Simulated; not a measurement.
# Collinear magnetic orders of LiCu2O2, part 4 of 5

Wanted: the moments of LiCu2O2 and the energy of each order that was tried.

Plane-wave spin-polarised DFT; first run at PBEsol with U = 6 eV on Cu d; each input names its own settings.

So far, largest site moment (μB): step 2 (order 1, typed as ferro ++++++++) 0.579; step 3 (start 2: antiferro ++−−+−+−) 0.579; step 4 (start 3: antiferro +−−+−+−+) 0.579; step 5 (order 4, typed as antiferro ++−−−++−) 0.579; step 6 (start 5: antiferro q=(1/2,0,0) +−−++−−+−+−+−+−+) 0.575.

**7. Start 6: antiferro ++−−−++−**

Level of this step: PBEsol with U = 6 eV on Cu d; plane-wave spin-polarised DFT, collinear, default PAW files, self-consistent single point.

The same order again, its shells started from the orbital state of the lowest run.

input.yaml

```yaml
crystal:
  lattice:
    - [5.66531787, 0.0, 0.0]
    - [0.0, 2.84846908, 0.0]
    - [0.0, 0.0, 12.35734477]
  atoms:
    - { symbol: Li, position: [0.87084595, 0.75, 0.42806636] }
    - { symbol: Li, position: [0.12915405, 0.25, 0.57193364] }
    - { symbol: Li, position: [0.37084595, 0.75, 0.07193364] }
    - { symbol: Li, position: [0.62915405, 0.25, 0.92806636] }
    - { symbol: Cu, position: [0.62130295, 0.25, 0.59739208], spin: 1.0 }
    - { symbol: Cu, position: [0.12130295, 0.25, 0.90260792], spin: 1.0 }
    - { symbol: Cu, position: [0.87869705, 0.75, 0.09739208], spin: -1.0 }
    - { symbol: Cu, position: [0.62125199, 0.25, 0.24327919], spin: -1.0 }
    - { symbol: Cu, position: [0.37874801, 0.75, 0.75672081], spin: -1.0 }
    - { symbol: Cu, position: [0.12125199, 0.25, 0.25672081], spin: 1.0 }
    - { symbol: Cu, position: [0.87874801, 0.75, 0.74327919], spin: 1.0 }
    - { symbol: Cu, position: [0.37869705, 0.75, 0.40260792], spin: -1.0 }
    - { symbol: O, position: [0.38283404, 0.75, 0.60700474] }
    - { symbol: O, position: [0.11716596, 0.25, 0.10700474] }
    - { symbol: O, position: [0.88283404, 0.75, 0.89299526] }
    - { symbol: O, position: [0.63619375, 0.25, 0.0924948] }
    - { symbol: O, position: [0.36380625, 0.75, 0.9075052] }
    - { symbol: O, position: [0.13619375, 0.25, 0.4075052] }
    - { symbol: O, position: [0.61716596, 0.25, 0.39299526] }
    - { symbol: O, position: [0.86380625, 0.75, 0.5924948] }
magnetization:
  spin_polarized: true
kpoints:
  mp_grid: { grid: [6, 12, 4] }
hamiltonian:
  xc: pbesol
  hubbard:
    occupation_matrices:
      a4_more:
        matrix:
          - [0.9804, 0.0022, 0.0, -0.001, 0.0]
          - [0.0022, 0.9977, 0.0, 0.0001, 0.0]
          - [0.0, 0.0, 0.998, 0.0, -0.0002]
          - [-0.001, 0.0001, 0.0, 0.9979, 0.0]
          - [0.0, 0.0, -0.0002, 0.0, 0.9941]
      a4_less:
        matrix:
          - [0.9769, 0.0026, 0.0, -0.0011, 0.0]
          - [0.0026, 0.9977, 0.0, 0.0001, 0.0]
          - [0.0, 0.0, 0.9954, 0.0, -0.0372]
          - [-0.0011, 0.0001, 0.0, 0.9979, 0.0]
          - [0.0, 0.0, -0.0372, 0.0, 0.4699]
      a5_more:
        matrix:
          - [0.9803, -0.0022, 0.0, -0.001, 0.0]
          - [-0.0022, 0.9977, 0.0, -0.0001, 0.0]
          - [0.0, 0.0, 0.998, 0.0, 0.0002]
          - [-0.001, -0.0001, 0.0, 0.9979, 0.0]
          - [0.0, 0.0, 0.0002, 0.0, 0.994]
      a5_less:
        matrix:
          - [0.977, -0.0026, 0.0, -0.0012, 0.0]
          - [-0.0026, 0.9977, 0.0, -0.0001, 0.0]
          - [0.0, 0.0, 0.9954, 0.0, 0.0369]
          - [-0.0012, -0.0001, 0.0, 0.9979, 0.0]
          - [0.0, 0.0, 0.0369, 0.0, 0.4703]
      a6_more:
        matrix:
          - [0.9803, -0.0022, 0.0, -0.001, 0.0]
          - [-0.0022, 0.9977, 0.0, -0.0001, 0.0]
          - [0.0, 0.0, 0.998, 0.0, 0.0002]
          - [-0.001, -0.0001, 0.0, 0.9979, 0.0]
          - [0.0, 0.0, 0.0002, 0.0, 0.994]
      a6_less:
        matrix:
          - [0.977, -0.0026, 0.0, -0.0012, 0.0]
          - [-0.0026, 0.9977, 0.0, -0.0001, 0.0]
          - [0.0, 0.0, 0.9954, 0.0, 0.0369]
          - [-0.0012, -0.0001, 0.0, 0.9979, 0.0]
          - [0.0, 0.0, 0.0369, 0.0, 0.4703]
      a7_more:
        matrix:
          - [0.8984, -0.0052, 0.0, -0.0005, 0.0]
          - [-0.0052, 0.9956, 0.0, -0.0003, 0.0]
          - [0.0, 0.0, 0.9959, 0.0, 0.0]
          - [-0.0005, -0.0003, 0.0, 0.995, 0.0]
          - [0.0, 0.0, 0.0, 0.0, 0.995]
      a7_less:
        matrix:
          - [0.8973, -0.0056, 0.0, -0.0004, 0.0]
          - [-0.0056, 0.9951, 0.0, -0.0002, 0.0]
          - [0.0, 0.0, 0.9953, 0.0, 0.0]
          - [-0.0004, -0.0002, 0.0, 0.995, 0.0]
          - [0.0, 0.0, 0.0, 0.0, 0.995]
      a8_more:
        matrix:
          - [0.8984, -0.0052, 0.0, -0.0005, 0.0]
          - [-0.0052, 0.9956, 0.0, -0.0003, 0.0]
          - [0.0, 0.0, 0.9959, 0.0, 0.0]
          - [-0.0005, -0.0003, 0.0, 0.995, 0.0]
          - [0.0, 0.0, 0.0, 0.0, 0.995]
      a8_less:
        matrix:
          - [0.8973, -0.0056, 0.0, -0.0004, 0.0]
          - [-0.0056, 0.9951, 0.0, -0.0002, 0.0]
          - [0.0, 0.0, 0.9953, 0.0, 0.0]
          - [-0.0004, -0.0002, 0.0, 0.995, 0.0]
          - [0.0, 0.0, 0.0, 0.0, 0.995]
      a9_more:
        matrix:
          - [0.8999, 0.0022, 0.0, -0.0002, 0.0]
          - [0.0022, 0.9979, 0.0, 0.0001, 0.0]
          - [0.0, 0.0, 0.9979, 0.0, 0.0005]
          - [-0.0002, 0.0001, 0.0, 0.995, 0.0]
          - [0.0, 0.0, 0.0005, 0.0, 0.9951]
      a9_less:
        matrix:
          - [0.8959, 0.0085, 0.0, -0.0007, 0.0]
          - [0.0085, 0.9925, 0.0, 0.0004, 0.0]
          - [0.0, 0.0, 0.9929, 0.0, -0.0006]
          - [-0.0007, 0.0004, 0.0, 0.995, 0.0]
          - [0.0, 0.0, -0.0006, 0.0, 0.9949]
      a10_more:
        matrix:
          - [0.8999, 0.0022, 0.0, -0.0002, 0.0]
          - [0.0022, 0.9979, 0.0, 0.0001, 0.0]
          - [0.0, 0.0, 0.9979, 0.0, 0.0005]
          - [-0.0002, 0.0001, 0.0, 0.995, 0.0]
          - [0.0, 0.0, 0.0005, 0.0, 0.9951]
      a10_less:
        matrix:
          - [0.8959, 0.0085, 0.0, -0.0007, 0.0]
          - [0.0085, 0.9925, 0.0, 0.0004, 0.0]
          - [0.0, 0.0, 0.9929, 0.0, -0.0006]
          - [-0.0007, 0.0004, 0.0, 0.995, 0.0]
          - [0.0, 0.0, -0.0006, 0.0, 0.9949]
      a11_more:
        matrix:
          - [0.9804, 0.0022, 0.0, -0.001, 0.0]
          - [0.0022, 0.9977, 0.0, 0.0001, 0.0]
          - [0.0, 0.0, 0.998, 0.0, -0.0002]
          - [-0.001, 0.0001, 0.0, 0.9979, 0.0]
          - [0.0, 0.0, -0.0002, 0.0, 0.9941]
      a11_less:
        matrix:
          - [0.9769, 0.0026, 0.0, -0.0011, 0.0]
          - [0.0026, 0.9977, 0.0, 0.0001, 0.0]
          - [0.0, 0.0, 0.9954, 0.0, -0.0372]
          - [-0.0011, 0.0001, 0.0, 0.9979, 0.0]
          - [0.0, 0.0, -0.0372, 0.0, 0.4699]
    sites:
      - { site: 4, l: d, u_eff: 6.0, starting_ns: [{ spin: up, occupation_matrix: a4_more }, { spin: down, occupation_matrix: a4_less }] }
      - { site: 5, l: d, u_eff: 6.0, starting_ns: [{ spin: up, occupation_matrix: a5_more }, { spin: down, occupation_matrix: a5_less }] }
      - { site: 6, l: d, u_eff: 6.0, starting_ns: [{ spin: up, occupation_matrix: a6_less }, { spin: down, occupation_matrix: a6_more }] }
      - { site: 7, l: d, u_eff: 6.0, starting_ns: [{ spin: up, occupation_matrix: a7_less }, { spin: down, occupation_matrix: a7_more }] }
      - { site: 8, l: d, u_eff: 6.0, starting_ns: [{ spin: up, occupation_matrix: a8_less }, { spin: down, occupation_matrix: a8_more }] }
      - { site: 9, l: d, u_eff: 6.0, starting_ns: [{ spin: up, occupation_matrix: a9_more }, { spin: down, occupation_matrix: a9_less }] }
      - { site: 10, l: d, u_eff: 6.0, starting_ns: [{ spin: up, occupation_matrix: a10_more }, { spin: down, occupation_matrix: a10_less }] }
      - { site: 11, l: d, u_eff: 6.0, starting_ns: [{ spin: up, occupation_matrix: a11_less }, { spin: down, occupation_matrix: a11_more }] }
scf:
  occupations: { method: fermi_dirac, width: 0.05 }
  lower_state_search: "off"
checkpoint:
  write: ground.run
  compress: false
  write_wavefunctions: false
  write_every: 100000
```

The run is started by

```console
$ dft run input.yaml --threads 32 --pin off --max-ram 92160MiB --backend cuda --events-out ev --progress --plain --runs-dir out --max-vram 78GiB
```

Numbers of over 12 decimals in the logs are rounded to 6 here.

The program printed:

```text
[...]
Free energy (F): -58000.618484 eV
[...]
Internal energy: -58000.618468 eV  (E = F + TS)
E sigma→0 (E₀):  -58000.618476 eV
Entropy (-TS):   -0.000015 eV (-0.001 meV/atom)
Fermi energy:    10.090106 eV
[...]
--- Specified on-site occupations, and those of the state reported ---
  electrons in the specified blocks: 76.6534 specified, 76.6507 found
[...]
and 8 further, of a largest change up to 0.0040
Occupation matrices written to <dir>
[key lines of the parts left out:]
SCF converged after 17 iterations
Magnetization: 0.0000 μB (106.0000 up, 106.0000 down)
```

Wall time 7.4 s (1 × NVIDIA GB200 with 32 threads of Arm Neoverse V2, shared host); peak memory 1.7 GiB; 2 min of CPU time.

The run ends antiferromagnetic, with moments up to 0.579 μB; some typed moments fell under 0.15 μB, 0.127 meV an atom below the first run in free energy.

It ends on the same state as the earlier run of this order.

**8. Run 7 (antiferro ++−−+−+−)**

An open shell under U can end in several orbital states, so this order is run again from the occupation matrices of the lowest run so far.

input.yaml, as its differences from that of step 7:

```diff
@@ -14,4 +14,4 @@
     - { symbol: Cu, position: [0.62125199, 0.25, 0.24327919], spin: -1.0 }
-    - { symbol: Cu, position: [0.37874801, 0.75, 0.75672081], spin: -1.0 }
-    - { symbol: Cu, position: [0.12125199, 0.25, 0.25672081], spin: 1.0 }
+    - { symbol: Cu, position: [0.37874801, 0.75, 0.75672081], spin: 1.0 }
+    - { symbol: Cu, position: [0.12125199, 0.25, 0.25672081], spin: -1.0 }
     - { symbol: Cu, position: [0.87874801, 0.75, 0.74327919], spin: 1.0 }
@@ -151,4 +151,4 @@
       - { site: 7, l: d, u_eff: 6.0, starting_ns: [{ spin: up, occupation_matrix: a7_less }, { spin: down, occupation_matrix: a7_more }] }
-      - { site: 8, l: d, u_eff: 6.0, starting_ns: [{ spin: up, occupation_matrix: a8_less }, { spin: down, occupation_matrix: a8_more }] }
-      - { site: 9, l: d, u_eff: 6.0, starting_ns: [{ spin: up, occupation_matrix: a9_more }, { spin: down, occupation_matrix: a9_less }] }
+      - { site: 8, l: d, u_eff: 6.0, starting_ns: [{ spin: up, occupation_matrix: a8_more }, { spin: down, occupation_matrix: a8_less }] }
+      - { site: 9, l: d, u_eff: 6.0, starting_ns: [{ spin: up, occupation_matrix: a9_less }, { spin: down, occupation_matrix: a9_more }] }
       - { site: 10, l: d, u_eff: 6.0, starting_ns: [{ spin: up, occupation_matrix: a10_more }, { spin: down, occupation_matrix: a10_less }] }
```

The program printed:

```text
[...]
Crystal: 20 atoms, lattice volume = 199.416 Å³
Basis set: ecut = 420 eV, 3927 PW (Γ)
Bands: 132, of which v1, the nominal top of the filled ones, is band 106 counted from 1 (105 counted from 0)
Symmetry: 2 space group operations
k-points: 98 of 288 (time reversal used)
[...]
Starting moments: Σ|m| = 8 μB on 8 of 20 sites
[...]
Free energy (F): -58000.618484 eV
[...]
Internal energy: -58000.618468 eV  (E = F + TS)
E sigma→0 (E₀):  -58000.618476 eV
Entropy (-TS):   -0.000015 eV (-0.001 meV/atom)
Fermi energy:    10.090112 eV
[...]
--- Specified on-site occupations, and those of the state reported ---
  electrons in the specified blocks: 76.6534 specified, 76.6507 found
[...]
and 8 further, of a largest change up to 0.0009
Occupation matrices written to <dir>
[key lines of the parts left out:]
SCF converged after 16 iterations
Magnetization: -0.0000 μB (106.0000 up, 106.0000 down)
```

Run time: 8 s. Hardware: 1 × NVIDIA GB200 with 32 threads; peak memory 1.6 GiB.

The run ends antiferromagnetic, with moments up to 0.579 μB; some typed moments fell under 0.15 μB, 0.127 meV an atom below the first run in free energy.

It ends on the same state as the earlier run of this order.

**9. Run 8 (antiferro +−−+−+−+)**

An open shell under U can end in several orbital states, so this order is run again from the occupation matrices of the lowest run so far.

input.yaml, as its differences from that of step 8:

```diff
@@ -11,9 +11,9 @@
     - { symbol: Cu, position: [0.62130295, 0.25, 0.59739208], spin: 1.0 }
-    - { symbol: Cu, position: [0.12130295, 0.25, 0.90260792], spin: 1.0 }
+    - { symbol: Cu, position: [0.12130295, 0.25, 0.90260792], spin: -1.0 }
     - { symbol: Cu, position: [0.87869705, 0.75, 0.09739208], spin: -1.0 }
-    - { symbol: Cu, position: [0.62125199, 0.25, 0.24327919], spin: -1.0 }
-    - { symbol: Cu, position: [0.37874801, 0.75, 0.75672081], spin: 1.0 }
-    - { symbol: Cu, position: [0.12125199, 0.25, 0.25672081], spin: -1.0 }
-    - { symbol: Cu, position: [0.87874801, 0.75, 0.74327919], spin: 1.0 }
-    - { symbol: Cu, position: [0.37869705, 0.75, 0.40260792], spin: -1.0 }
+    - { symbol: Cu, position: [0.62125199, 0.25, 0.24327919], spin: 1.0 }
+    - { symbol: Cu, position: [0.37874801, 0.75, 0.75672081], spin: -1.0 }
+    - { symbol: Cu, position: [0.12125199, 0.25, 0.25672081], spin: 1.0 }
+    - { symbol: Cu, position: [0.87874801, 0.75, 0.74327919], spin: -1.0 }
+    - { symbol: Cu, position: [0.37869705, 0.75, 0.40260792], spin: 1.0 }
     - { symbol: O, position: [0.38283404, 0.75, 0.60700474] }
@@ -148,9 +148,9 @@
       - { site: 4, l: d, u_eff: 6.0, starting_ns: [{ spin: up, occupation_matrix: a4_more }, { spin: down, occupation_matrix: a4_less }] }
-      - { site: 5, l: d, u_eff: 6.0, starting_ns: [{ spin: up, occupation_matrix: a5_more }, { spin: down, occupation_matrix: a5_less }] }
+      - { site: 5, l: d, u_eff: 6.0, starting_ns: [{ spin: up, occupation_matrix: a5_less }, { spin: down, occupation_matrix: a5_more }] }
       - { site: 6, l: d, u_eff: 6.0, starting_ns: [{ spin: up, occupation_matrix: a6_less }, { spin: down, occupation_matrix: a6_more }] }
-      - { site: 7, l: d, u_eff: 6.0, starting_ns: [{ spin: up, occupation_matrix: a7_less }, { spin: down, occupation_matrix: a7_more }] }
-      - { site: 8, l: d, u_eff: 6.0, starting_ns: [{ spin: up, occupation_matrix: a8_more }, { spin: down, occupation_matrix: a8_less }] }
-      - { site: 9, l: d, u_eff: 6.0, starting_ns: [{ spin: up, occupation_matrix: a9_less }, { spin: down, occupation_matrix: a9_more }] }
-      - { site: 10, l: d, u_eff: 6.0, starting_ns: [{ spin: up, occupation_matrix: a10_more }, { spin: down, occupation_matrix: a10_less }] }
-      - { site: 11, l: d, u_eff: 6.0, starting_ns: [{ spin: up, occupation_matrix: a11_less }, { spin: down, occupation_matrix: a11_more }] }
+      - { site: 7, l: d, u_eff: 6.0, starting_ns: [{ spin: up, occupation_matrix: a7_more }, { spin: down, occupation_matrix: a7_less }] }
+      - { site: 8, l: d, u_eff: 6.0, starting_ns: [{ spin: up, occupation_matrix: a8_less }, { spin: down, occupation_matrix: a8_more }] }
+      - { site: 9, l: d, u_eff: 6.0, starting_ns: [{ spin: up, occupation_matrix: a9_more }, { spin: down, occupation_matrix: a9_less }] }
+      - { site: 10, l: d, u_eff: 6.0, starting_ns: [{ spin: up, occupation_matrix: a10_less }, { spin: down, occupation_matrix: a10_more }] }
+      - { site: 11, l: d, u_eff: 6.0, starting_ns: [{ spin: up, occupation_matrix: a11_more }, { spin: down, occupation_matrix: a11_less }] }
 scf:
```

The program printed:

```text
[...]
Crystal: 20 atoms, lattice volume = 199.416 Å³
Basis set: ecut = 420 eV, 3927 PW (Γ)
Bands: 132, of which v1, the nominal top of the filled ones, is band 106 counted from 1 (105 counted from 0)
Symmetry: 2 space group operations
[...]
k-points: 98 of 288 (time reversal used)
[...]
Free energy (F): -58000.618277 eV
[...]
Internal energy: -58000.618268 eV  (E = F + TS)
E sigma→0 (E₀):  -58000.618273 eV
Entropy (-TS):   -0.000009 eV (-0.000 meV/atom)
Fermi energy:    10.016749 eV
[...]
--- Specified on-site occupations, and those of the state reported ---
  electrons in the specified blocks: 76.6534 specified, 76.6511 found
[...]
and 8 further, of a largest change up to 0.0009
Occupation matrices written to <dir>
[key lines of the parts left out:]
SCF converged after 17 iterations
Magnetization: 0.0000 μB (106.0000 up, 106.0000 down)
```

The job ended after 10 s (1 × NVIDIA GB200 with 32 threads; peak memory 1.7 GiB; 3.1 min of CPU time).

The run ends antiferromagnetic, with moments up to 0.579 μB; some typed moments fell under 0.15 μB, 0.117 meV an atom below the first run in free energy.

It ends on the same state as the earlier run of this order.

(Part 4 of 5 ends here.)

[Logs and program files are shortened in this print: banners, set-up blocks, solver, clock and traceback lines can be left out without a mark of their own.]

[Logs are printed without paths, hosts, clocks, repeated set-up lines and the standing remarks that a program may print on its own settings, such as how far it seeks lower states.]

[Hosts, paths, dates, database ids (printed as entryN), source tags and the programs' standing remarks are cut or masked in the printed files.]

[Where a cell is said to come from a database of computed structures, the database is the Materials Project.]
